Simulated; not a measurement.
# The substitutional impurity Sc_Al in AlH3 (Fd-3m) at charge −1

How does the lattice of AlH3 (Fd-3m) respond to Sc_Al at charge −1, and which states lie at the filling edge? The model is a cell of 64 host atoms with 1 Al taken out and 1 Sc put in.

Main program and level: unnamed code; plane-wave PAW DFT, PBEsol and r2SCAN; relaxation and single points of a defect supercell at fixed charge in a uniform background.

## Step 1: Starting point

The cell holds 64 atoms: 15 Al, 1 Sc and 48 H. Cell: a = 9.021 Å, b = 9.021 Å, c = 9.021 Å, α = 90.0°, β = 90.0°, γ = 90.0°. It derives from AlH3 (space group Fd-3m). Nearest the centre at fractional (0.625, 0.375, 0.375): Sc3 at 0.00 Å, H20 at 1.72 Å, H51 at 1.72 Å, H43 at 1.72 Å, H40 at 1.72 Å, H63 at 1.72 Å, H27 at 1.72 Å, Al6 at 3.19 Å. The cell carries charge −1.

The host's dielectric constants go in as inputs: 3.61 for the electrons alone, 7.73 with the ions, from a response run on this crystal (DFPT, PBEsol) at that run's own cell.

The cell's shortest repeat is 9.0 Å.

The run is spin-polarised, with the moment locked to 1 μB.

## Step 2: Geometry, PBEsol

Random displacements of about 0.05 Å break the site symmetry at the start, so that the relaxation can reach a distorted minimum if there is one. Forces are taken at one point at (¼, ¼, ¼). The cell holds 1 electron more than the neutral one, with a uniform background that keeps it neutral on the whole. The electron count is odd, so at least one spin is unpaired; this run locks the moment at 1 μB.

The input, qm1_M1.relax/input.yaml:

```yaml
crystal:
  lattice:
    - [9.02102757, 0.0, 0.0]
    - [0.0, 9.02102757, 0.0]
    - [0.0, 0.0, 9.02102757]
  atoms:
    - { symbol: Al, position: [0.125, 0.375, 0.875] }
    - { symbol: Al, position: [0.125, 0.875, 0.375] }
    - { symbol: Sc, position: [0.625, 0.375, 0.375], spin: 1.0 }
    - { symbol: Al, position: [0.625, 0.875, 0.875] }
    - { symbol: Al, position: [0.375, 0.125, 0.875] }
    - { symbol: Al, position: [0.375, 0.625, 0.375] }
    - { symbol: Al, position: [0.875, 0.125, 0.375] }
    - { symbol: Al, position: [0.875, 0.625, 0.875] }
    - { symbol: Al, position: [0.375, 0.375, 0.625] }
    - { symbol: Al, position: [0.375, 0.875, 0.125] }
    - { symbol: Al, position: [0.875, 0.375, 0.125] }
    - { symbol: Al, position: [0.875, 0.875, 0.625] }
    - { symbol: Al, position: [0.125, 0.125, 0.625] }
    - { symbol: Al, position: [0.125, 0.625, 0.125] }
    - { symbol: Al, position: [0.625, 0.125, 0.125] }
    - { symbol: Al, position: [0.625, 0.625, 0.625] }
    - { symbol: H, position: [0.0, 0.0, 0.30329928] }
    - { symbol: H, position: [0.0, 0.5, 0.80329928] }
    - { symbol: H, position: [0.5, 0.0, 0.80329928] }
    - { symbol: H, position: [0.5, 0.5, 0.30329928] }
    - { symbol: H, position: [0.0, 0.0, 0.69670072] }
    - { symbol: H, position: [0.0, 0.5, 0.19670072] }
    - { symbol: H, position: [0.5, 0.0, 0.19670072] }
    - { symbol: H, position: [0.5, 0.5, 0.69670072] }
    - { symbol: H, position: [0.0, 0.30329928, 0.0] }
    - { symbol: H, position: [0.0, 0.80329928, 0.5] }
    - { symbol: H, position: [0.5, 0.30329928, 0.5] }
    - { symbol: H, position: [0.5, 0.80329928, 0.0] }
    - { symbol: H, position: [0.0, 0.19670072, 0.5] }
    - { symbol: H, position: [0.0, 0.69670072, 0.0] }
    - { symbol: H, position: [0.5, 0.19670072, 0.0] }
    - { symbol: H, position: [0.5, 0.69670072, 0.5] }
    - { symbol: H, position: [0.30329928, 0.0, 0.0] }
    - { symbol: H, position: [0.30329928, 0.5, 0.5] }
    - { symbol: H, position: [0.80329928, 0.0, 0.5] }
    - { symbol: H, position: [0.80329928, 0.5, 0.0] }
    - { symbol: H, position: [0.19670072, 0.0, 0.5] }
    - { symbol: H, position: [0.19670072, 0.5, 0.0] }
    - { symbol: H, position: [0.69670072, 0.0, 0.0] }
    - { symbol: H, position: [0.69670072, 0.5, 0.5] }
    - { symbol: H, position: [0.25, 0.25, 0.94670072] }
    - { symbol: H, position: [0.25, 0.75, 0.44670072] }
    - { symbol: H, position: [0.75, 0.25, 0.44670072] }
    - { symbol: H, position: [0.75, 0.75, 0.94670072] }
    - { symbol: H, position: [0.25, 0.25, 0.55329928] }
    - { symbol: H, position: [0.25, 0.75, 0.05329928] }
    - { symbol: H, position: [0.75, 0.25, 0.05329928] }
    - { symbol: H, position: [0.75, 0.75, 0.55329928] }
    - { symbol: H, position: [0.25, 0.44670072, 0.75] }
    - { symbol: H, position: [0.25, 0.94670072, 0.25] }
    - { symbol: H, position: [0.75, 0.44670072, 0.25] }
    - { symbol: H, position: [0.75, 0.94670072, 0.75] }
    - { symbol: H, position: [0.25, 0.05329928, 0.75] }
    - { symbol: H, position: [0.25, 0.55329928, 0.25] }
    - { symbol: H, position: [0.75, 0.05329928, 0.25] }
    - { symbol: H, position: [0.75, 0.55329928, 0.75] }
    - { symbol: H, position: [0.44670072, 0.25, 0.75] }
    - { symbol: H, position: [0.44670072, 0.75, 0.25] }
    - { symbol: H, position: [0.94670072, 0.25, 0.25] }
    - { symbol: H, position: [0.94670072, 0.75, 0.75] }
    - { symbol: H, position: [0.05329928, 0.25, 0.75] }
    - { symbol: H, position: [0.05329928, 0.75, 0.25] }
    - { symbol: H, position: [0.55329928, 0.25, 0.25] }
    - { symbol: H, position: [0.55329928, 0.75, 0.75] }
  host:
    repeats: [1, 1, 1]
    atoms:
      - { symbol: Al, position: [0.125, 0.375, 0.875] }
      - { symbol: Al, position: [0.125, 0.875, 0.375] }
      # ... 62 more atoms of the perfect host
total_charge: -1
basis:
  ecutwfc: 420
  xc_grid: 2
hamiltonian:
  xc: pbesol
kpoints:
  mp_grid: { grid: [1, 1, 1], shift: [0.25, 0.25, 0.25] }
magnetization:
  spin_polarized: true
  initial_magnetization: 1
  spin_locking: { lock_magnetization: hard }
scf:
  occupations: { method: fixed }
  max_iter: 60
output:
  forces: true
  charged_corrections:
    epsilon: 3.61
    static_epsilon: 7.73
    defect_position: [0.625, 0.375, 0.375]
relax:
  f_tol: 0.02
  max_steps: 80
  random_displacement: { amplitude: 0.05, seed: 7683 }
checkpoint:
  write: "../qm1_M1.relax.run"
  compress: false
  write_wavefunctions: true
  write_every: 100000
```

On the command line:

```bash
> dft run input.yaml --threads 4 --pin off --max-ram 7536MiB --backend cpu --events-out ev --progress --plain --runs-dir out
```

Numbers of over 12 decimals in the logs are rounded to 6 here.

Log:

```text
[... repeated set-up lines and file paths are left out, and long positions are rounded to six places ...]
Engine: dft, aarch64-unknown-linux-gnu
Pseudopotentials: kind: paw
Pseudopotential: Al, paw, valence charge 3, recommended cutoff 420 eV (normal), Al.paw
Pseudopotential: Sc, paw, valence charge 11, recommended cutoff 420 eV (normal), Sc.paw
Pseudopotential: H, paw, valence charge 1, recommended cutoff 420 eV (normal), H.paw
Functional definition: PBEsol
  exchange = pbesol_x
  correlation = pbesol_c
Crystal: 64 atoms, lattice volume = 734.122 Å³
Basis set: ecut = 420 eV, 14363 PW (Γ), exchange–correlation on 128×128×128 points (8 copies of the dense FFT grid, shifted against one another)
Bands: 117, of which v1, the nominal top of the filled ones, is band 53 counted from 1 (52 counted from 0)
Symmetry: 1 space group operations
k-points: 1
Non-local potential: Al, projectors of the file, l = 0: 2, l = 1: 2, l = 2: 1
Non-local potential: Sc, projectors of the file, l = 0: 3, l = 1: 2, l = 2: 3, l = 3: 1
Non-local potential: H, projectors of the file, l = 0: 2, l = 1: 1
PAW form: soft (Blöchl's): semilocal exchange-correlation on the pseudo side does not see the compensation charge
PAW frozen core: Al, regenerated for the run's functional, and the local potential with it (the file was generated under x = pbe(κ = 0.804, μ = 0.219515), c = pbe(β = 0.066725))
PAW frozen core: Sc, regenerated for the run's functional, and the local potential with it (the file was generated under x = pbe(κ = 0.804, μ = 0.219515), c = pbe(β = 0.066725))
PAW one-centre angular grid: Al, 110 points (default); XC on 64 Gauss nodes
PAW one-centre angular grid: Sc, 590 points (default); XC on 64 Gauss nodes
PAW one-centre angular grid: H, 110 points (default); XC on 64 Gauss nodes
Initial density: superposition of atomic densities (chi_scale 0.1, normalization cell, long waves kept (reshape's long-wave potential 0.06 eV rms))
Starting moments: Σ|m| = 1 μB on 1 of 64 sites
Initial wavefunctions: pseudopotential atomic-orbital guess
Functional: x = pbesol(κ = 0.804, μ = 0.123457), c = pbesol(β = 0.046)
SCF iter   1: F=—  HF=-10738.953674 eV  |F-HF|=—  |Δ(HF+E_count)|=         —  Δρ=3.86e-2 (↑3.86e-2 ↓3.79e-2)  dr2=3.61e1  dr2_m=2.51e-1  M=1.000 μB ∫|m|=1.045 μB  β_m=0.30  ethr=3.10e-3  ⟨swp⟩=4.5  Hψ=774  notcnv=0  defer=121
preconditioner: auto → Resta (q_TF=auto, 1.973 Å⁻¹)  ε∞=2.5  [insulator: Δε(μ)=0.432 eV  Ē_g=11.034 eV  n_scr=92 (ndim 8)  ℏωp=13.5 eV  f_vac=0.012  ε∞_Penn≈2.5]
spin=Collinear: Resta preconditioning applied to the charge; magnetization (m = ρ↑ − ρ↓) channel mixes plain (no charge-response kernel on spin).
SCF iter   2: F=—  HF=-10732.319836 eV  |F-HF|=—  |Δ(HF+E_count)|=    6.63e0  Δρ=2.60e-2 (↑2.60e-2 ↓2.56e-2)  dr2=1.72e1  dr2_m=1.41e-1  M=1.000 μB ∫|m|=1.052 μB  β_m=0.63  ethr=3.10e-3  ⟨swp⟩=3.0  Hψ=362  notcnv=0  defer=115
SCF iter   3: F=—  HF=-10726.205812 eV  |F-HF|=—  |Δ(HF+E_count)|=    6.11e0  Δρ=2.43e-3 (↑2.34e-3 ↓2.43e-3)  dr2=2.14e-1  dr2_m=5.79e-4  M=1.000 μB ∫|m|=1.103 μB  β_m=0.72  ethr=3.10e-3  ⟨swp⟩=2.5  Hψ=238  notcnv=0  defer=117
SCF iter   4: F=—  HF=-10726.295935 eV  |F-HF|=—  |Δ(HF+E_count)|=   9.01e-2  Δρ=2.02e-3 (↑2.02e-3 ↓9.52e-4)  dr2=1.19e-1  dr2_m=3.57e-3  M=1.000 μB ∫|m|=1.086 μB  β_m=0.68  ethr=2.04e-4  ⟨swp⟩=2.0  Hψ=369  notcnv=0  defer=122
SCF iter   5: F=—  HF=-10726.323821 eV  |F-HF|=—  |Δ(HF+E_count)|=   2.79e-2  Δρ=7.62e-4 (↑7.62e-4 ↓3.34e-4)  dr2=2.59e-2  dr2_m=6.32e-4  M=1.000 μB ∫|m|=1.093 μB  β_m=0.74  ethr=1.13e-4  ⟨swp⟩=3.0  Hψ=240  notcnv=0  defer=125
SCF iter   6: F=—  HF=-10726.333259 eV  |F-HF|=—  |Δ(HF+E_count)|=   9.44e-3  Δρ=2.30e-4 (↑2.30e-4 ↓1.33e-4)  dr2=1.90e-3  dr2_m=3.96e-5  M=1.000 μB ∫|m|=1.091 μB  β_m=0.80  ethr=2.47e-5  ⟨swp⟩=3.0  Hψ=253  notcnv=0  defer=124
SCF iter   7: F=—  HF=-10726.337498 eV  |F-HF|=—  |Δ(HF+E_count)|=   4.24e-3  Δρ=6.29e-5 (↑6.29e-5 ↓3.66e-5)  dr2=1.18e-4  dr2_m=4.89e-6  M=1.000 μB ∫|m|=1.090 μB  β_m=0.89  ethr=1.81e-6  ⟨swp⟩=2.5  Hψ=288  notcnv=0  defer=124
SCF iter   8: F=—  HF=-10726.338030 eV  |F-HF|=—  |Δ(HF+E_count)|=   5.32e-4  Δρ=1.06e-5 (↑1.06e-5 ↓8.12e-6)  dr2=3.53e-6  dr2_m=1.49e-7  M=1.000 μB ∫|m|=1.090 μB  β_m=0.92  ethr=1.12e-7  ⟨swp⟩=2.5  Hψ=228  notcnv=0  defer=125
SCF iter   9: F=-10726.338060 eV  HF=-10726.338059 eV  |F-HF|=1.29e-6  |Δ(HF+E_count)|=   2.89e-5  Δρ=2.18e-6 (↑2.18e-6 ↓1.89e-6)  dr2=1.48e-7  dr2_m=4.10e-9  M=1.000 μB ∫|m|=1.090 μB  ethr=3.36e-9  ⟨swp⟩=4.5  Hψ=459  notcnv=0
SCF 1 converged in 9 iterations: F = -10726.338060 eV  dr2 = 1.48e-7
  greatest PAW one-centre occupation: 0.998 electrons in one spin orbital (limit 2), on the Sc atom at site 2 (counted from 0), in its partial waves of l = 0
relax step   1: F+E_penalty+E_count = -10726.33805995 eV  Δ(F+E_penalty+E_count) = +0.000e0 eV  max|allowed force component| = 2.244e0 eV/Å  Δτ_max = 0.0000 Å  (9 SCF iters, dr2 threshold 1.00e-5 eV, accepted)
[... the SCF cycles and remarks between the steps are left out from here to the last step ...]
relax step   2: F+E_penalty+E_count = -10728.13995312 eV  Δ(F+E_penalty+E_count) = -1.802e0 eV  max|allowed force component| = 4.234e-1 eV/Å  Δτ_max = 0.1996 Å  (6 SCF iters, dr2 threshold 1.00e-4 eV, accepted)
relax step   3: F+E_penalty+E_count = -10728.28759243 eV  Δ(F+E_penalty+E_count) = -1.476e-1 eV  max|allowed force component| = 5.512e-2 eV/Å  Δτ_max = 0.1150 Å  (6 SCF iters, dr2 threshold 1.12e-5 eV, accepted)
relax step   4: F+E_penalty+E_count = -10728.29277763 eV  Δ(F+E_penalty+E_count) = -5.185e-3 eV  max|allowed force component| = 3.557e-2 eV/Å  Δτ_max = 0.0367 Å  (8 SCF iters, accepted)
relax step   5: F+E_penalty+E_count = -10728.29400988 eV  Δ(F+E_penalty+E_count) = -1.232e-3 eV  max|allowed force component| = 2.138e-2 eV/Å  Δτ_max = 0.0278 Å  (6 SCF iters, accepted)
relax step   6: F+E_penalty+E_count = -10728.29536836 eV  Δ(F+E_penalty+E_count) = -1.358e-3 eV  max|allowed force component| = 1.459e-2 eV/Å  Δτ_max = 0.0384 Å  (7 SCF iters, accepted)
relax step   7: F+E_penalty+E_count = -10728.29665718 eV  Δ(F+E_penalty+E_count) = -1.289e-3 eV  max|allowed force component| = 1.870e-2 eV/Å  Δτ_max = 0.0377 Å  (7 SCF iters, accepted)
relax step   8: F+E_penalty+E_count = -10728.29885304 eV  Δ(F+E_penalty+E_count) = -2.196e-3 eV  max|allowed force component| = 2.776e-2 eV/Å  Δτ_max = 0.0445 Å  (7 SCF iters, accepted)
relax step   9: F+E_penalty+E_count = -10728.30171200 eV  Δ(F+E_penalty+E_count) = -2.859e-3 eV  max|allowed force component| = 2.929e-2 eV/Å  Δτ_max = 0.0457 Å  (7 SCF iters, dr2 threshold 7.71e-7 eV, accepted)
[...]
relax step  14: F+E_penalty+E_count = -10728.37169996 eV  Δ(F+E_penalty+E_count) = -3.351e-2 eV  max|allowed force component| = 1.011e-1 eV/Å  Δτ_max = 0.1948 Å  (7 SCF iters, dr2 threshold 4.19e-6 eV, accepted)
relax step  15: F+E_penalty+E_count = -10728.39123789 eV  Δ(F+E_penalty+E_count) = -1.954e-2 eV  max|allowed force component| = 1.501e-1 eV/Å  Δτ_max = 0.1947 Å  (7 SCF iters, dr2 threshold 9.83e-6 eV, accepted)
relax step  16: F+E_penalty+E_count = -10728.38682391 eV  Δ(F+E_penalty+E_count) = +4.414e-3 eV  max|allowed force component| = 8.087e-2 eV/Å  Δτ_max = 0.1107 Å  (6 SCF iters, dr2 threshold 2.16e-5 eV, rejected (line search))
SCF iter   1: F=—  HF=-10728.409331 eV  |F-HF|=—  |Δ(HF+E_count)|=         —  Δρ=1.40e-3 (↑1.37e-3 ↓1.40e-3)  dr2=4.00e-2  dr2_m=8.03e-5  M=1.000 μB ∫|m|=1.112 μB  β_m=0.30  ethr=3.80e-4  ⟨swp⟩=4.0  Hψ=469  notcnv=0  defer=117
SCF iter   2: F=—  HF=-10728.403652 eV  |F-HF|=—  |Δ(HF+E_count)|=   5.68e-3  Δρ=9.85e-4 (↑9.67e-4 ↓9.85e-4)  dr2=1.96e-2  dr2_m=4.84e-5  M=1.000 μB ∫|m|=1.112 μB  β_m=0.65  ethr=3.81e-5  ⟨swp⟩=1.0  Hψ=250  notcnv=0  defer=115
SCF iter   3: F=—  HF=-10728.398392 eV  |F-HF|=—  |Δ(HF+E_count)|=   5.26e-3  Δρ=8.08e-5 (↑8.08e-5 ↓4.52e-5)  dr2=1.69e-4  dr2_m=5.34e-6  M=1.000 μB ∫|m|=1.112 μB  β_m=0.63  ethr=1.87e-5  ⟨swp⟩=2.0  Hψ=183  notcnv=0  defer=123
SCF iter   4: F=—  HF=-10728.398393 eV  |F-HF|=—  |Δ(HF+E_count)|=   5.06e-7  Δρ=4.01e-5 (↑4.01e-5 ↓2.19e-5)  dr2=4.11e-5  dr2_m=1.40e-6  M=1.000 μB ∫|m|=1.112 μB  β_m=0.60  ethr=1.61e-7  ⟨swp⟩=2.0  Hψ=229  notcnv=0  defer=120
SCF iter   5: F=—  HF=-10728.398613 eV  |F-HF|=—  |Δ(HF+E_count)|=   2.20e-4  Δρ=1.48e-5 (↑1.48e-5 ↓8.40e-6)  dr2=4.28e-6  dr2_m=2.78e-7  M=1.000 μB ∫|m|=1.112 μB  β_m=0.77  ethr=3.92e-8  ⟨swp⟩=2.0  Hψ=222  notcnv=0  defer=114
SCF iter   6: F=—  HF=-10728.398615 eV  |F-HF|=—  |Δ(HF+E_count)|=   1.66e-6  Δρ=4.78e-6 (↑4.78e-6 ↓2.42e-6)  dr2=3.88e-7  dr2_m=3.16e-8  M=1.000 μB ∫|m|=1.112 μB  β_m=0.85  ethr=4.08e-9  ⟨swp⟩=2.0  Hψ=224  notcnv=0  defer=114
iter 7 did not close the SCF: its close was put off for a magnetic moment that had not settled (scf_convergence_deferred on its scf_iter line)
SCF iter   7: F=-10728.398615 eV  HF=-10728.398615 eV  |F-HF|=1.68e-8  |Δ(HF+E_count)|=   2.46e-7  Δρ=1.07e-6 (↑1.07e-6 ↓5.65e-7)  dr2=2.35e-8  dr2_m=1.56e-9  M=1.000 μB ∫|m|=1.112 μB  β_m=0.92  ethr=9.52e-11  ⟨swp⟩=4.0  Hψ=513  notcnv=0
SCF iter   8: F=-10728.398615 eV  HF=-10728.398615 eV  |F-HF|=1.36e-9  |Δ(HF+E_count)|=   2.36e-8  Δρ=1.60e-7 (↑1.60e-7 ↓1.33e-7)  dr2=1.19e-9  dr2_m=1.66e-11  M=1.000 μB ∫|m|=1.112 μB  ethr=2.24e-11  ⟨swp⟩=1.5  Hψ=467  notcnv=0
SCF 17 converged in 8 iterations: F = -10728.398615 eV  dr2 = 1.19e-9
relax step  17: F+E_penalty+E_count = -10728.39861493 eV  Δ(F+E_penalty+E_count) = -7.377e-3 eV  max|allowed force component| = 1.988e-2 eV/Å  Δτ_max = 0.0553 Å  (8 SCF iters, accepted)
NSCF: frozen V_eff on 1 k-points
the band table was solved once a step of the walk had ended and its energy, with any forces and stress, was formed, with the checks that follow a solve (1735 applications of the Hamiltonian). They found nothing against the state; [...]
SCF converged after 8 iterations
Stability checked in part: among states of this total moment the steps that led to this state did not find it unstable. No probe was made; neither looks for a lower state of another moment (fixed_total_moment; see scf.lower_state_search)
Magnetization: 1.0000 μB (53.0000 up, 52.0000 down)
Absolute magnetization: 1.1108 μB (∫|ρ↑−ρ↓|, with the PAW one-centre terms)
Spin contamination: 0.0024 ħ² per cell (⟨S²⟩ above its minimum at these occupations)
Per-site moments (μB) at R_I (Å): [(0.000834973, 0.707592), (0.000847372, 0.707836), (0.278466, 0.797137), [... 61 left out ...]
Free energy (F): -10728.398615 eV
Harris-Foulkes:  -10728.398615 eV  (|F-HF|=1.36e-9)
Internal energy: -10728.398615 eV  (E = F + TS)
E sigma→0 (E₀):  -10728.398615 eV
Fermi energy:    2.480585 (↑ 2.480585, ↓ -0.367993) eV
--- Per-component energies (eV) ---
  E_band       = -602.982948
  E_kinetic    = 1293.808201
  E_local      = -3157.617501  (includes V_loc(G=0)·N_el)
  E_nonlocal   = 301.847346
  E_hartree    = 1145.795475
  E_xc         = -1128.334207
  E_vxc        = -1131.346172  (∫ρ·V_xc dr)
  E_paw        = -7777.430703  (= ΣΔE_a)
  E_vpaw       = -201.205397  (= ΣTr[D̂ρ^β])
  E_aug_tail   = -0.060286  (compensation charges beyond the density's cutoff)
  E_ewald      = -1406.823051
  E_core_change = 0.416110  (= ΣΔE_core)
  E_smearing   = -0.000000  (= −TS)
  E_closure    = -0.000000  (closes the sum)
  E_deformation_potential = -7.679297  (in the stress; not in F)
  Σ components = -10728.398615   (vs F -10728.398615, Δ=0.00e0)
--- Forces (eV/Å), atoms counted from 1 ---
  atom   1  Al     0.00345609     0.00807083    -0.00126811
  atom   2  Al     0.00839520    -0.00338328     0.00629368
  atom   3  Sc     0.01480727    -0.00820006     0.01161393
  [... 2 atoms left out ...]
  atom   6  Al    -0.00034062    -0.01136565     0.00940694
  [... 4 atoms left out ...]
  atom  11  Al    -0.01062616     0.00428650     0.01376548
  [... 3 atoms left out ...]
  atom  15  Al     0.01338629    -0.00444901    -0.00404547
  [... 4 atoms left out ...]
  atom  20  H     -0.00420165    -0.00348525    -0.00278257
  [... 6 atoms left out ...]
  atom  27  H     -0.00340044     0.00321644    -0.00226276
  [... 12 atoms left out ...]
  atom  40  H     -0.01371892     0.00281881     0.00005274
  [... 2 atoms left out ...]
  atom  43  H     -0.00043691    -0.00419982    -0.00005361
  [... 7 atoms left out ...]
  atom  51  H     -0.00604646     0.00013550    -0.00409600
  [... 11 atoms left out ...]
  atom  63  H     -0.00143878     0.00332854    -0.00248564
  [... 1 atom left out ...]
  max |Σ_I F_I| component: 8.69e-6 eV/Å
--- Charged-cell corrections in eV (Makov–Payne, q = -1.000 e, ε = 7.730) ---
  F (periodic)     = -10728.398615  (uncorrected; the corrections below are reported, never added to it)
  E_corr1          = +0.292948  (monopole, q²α_M/2εL)
  F Makov-Payne    = -10728.105667  (F + E_corr1; no measured alignment; for a localised charge, not one spread in a band: unchecked)
  no potential alignment in this run, which stands beside a crystal: run the host's input off dft write-host-input, and read the two finished runs by dft place-levels (neither reads a slab, a wire or a sheet, whose cell leaves a vacuum)
--- Band table (eV) ---
  k-point 0 ↑: bands = ["-47.1156", "-25.9785", "-25.9165", "-25.8791", [... 109 left out ...] "9.5539", "9.6013", "9.6280", "9.7691"]
  k-point 0 ↓: bands = ["-46.7340", "-25.8258", "-25.4559", "-25.3011", [... 109 left out ...] "9.5952", "9.6279", "9.6468", "9.7949"]
--- Relaxed structure (17 steps of the walk, 16 accepted, 0 SCFs on fresh bases) ---
  F+E_penalty+E_count = -10728.39861493 eV   max|allowed force component| = 1.988e-2 eV/Å
  atoms:
    - { symbol: Al, position: [0.118331, 0.377929, 0.860981] }
    - { symbol: Al, position: [0.116596, 0.862415, 0.376633] }
    - { symbol: Sc, position: [0.606288, 0.380661, 0.377766] }
    [... 2 atoms left out ...]
    - { symbol: Al, position: [0.392730, 0.631961, 0.361820] }
    [... 4 atoms left out ...]
    - { symbol: Al, position: [0.873229, 0.370813, 0.127004] }
    [... 3 atoms left out ...]
    - { symbol: Al, position: [0.613037, 0.136321, 0.133850] }
    [... 4 atoms left out ...]
    - { symbol: H, position: [0.538296, 0.557051, 0.272931] }
    [... 6 atoms left out ...]
    - { symbol: H, position: [0.537733, 0.272626, 0.552119] }
    [... 12 atoms left out ...]
    - { symbol: H, position: [0.709024, 0.515405, 0.511997] }
    [... 2 atoms left out ...]
    - { symbol: H, position: [0.777331, 0.266210, 0.450049] }
    [... 7 atoms left out ...]
    - { symbol: H, position: [0.777515, 0.451427, 0.262864] }
    [... 11 atoms left out ...]
    - { symbol: H, position: [0.508004, 0.247139, 0.242117] }
    [... 1 atom left out ...]
```

It took 99 s on 4 threads of Arm Neoverse V1, shared host; peak memory 1.2 GiB; 6.4 min of CPU time.

[end of part 1 of 2]

[Logs are printed without paths, hosts, clocks, repeated set-up lines and the standing remarks that a program may print on its own settings, such as how far it seeks lower states.]

[Hosts, paths, dates, database ids (printed as entryN), source tags and the programs' standing remarks are cut or masked in the printed files.]

[A defect's name tells the site on which it was built; relaxed atoms can leave that site.]

[For some hosts the program warned that the k-mesh of the response run may be too coarse for force constants and the static dielectric constant; such warnings are not shown here.]
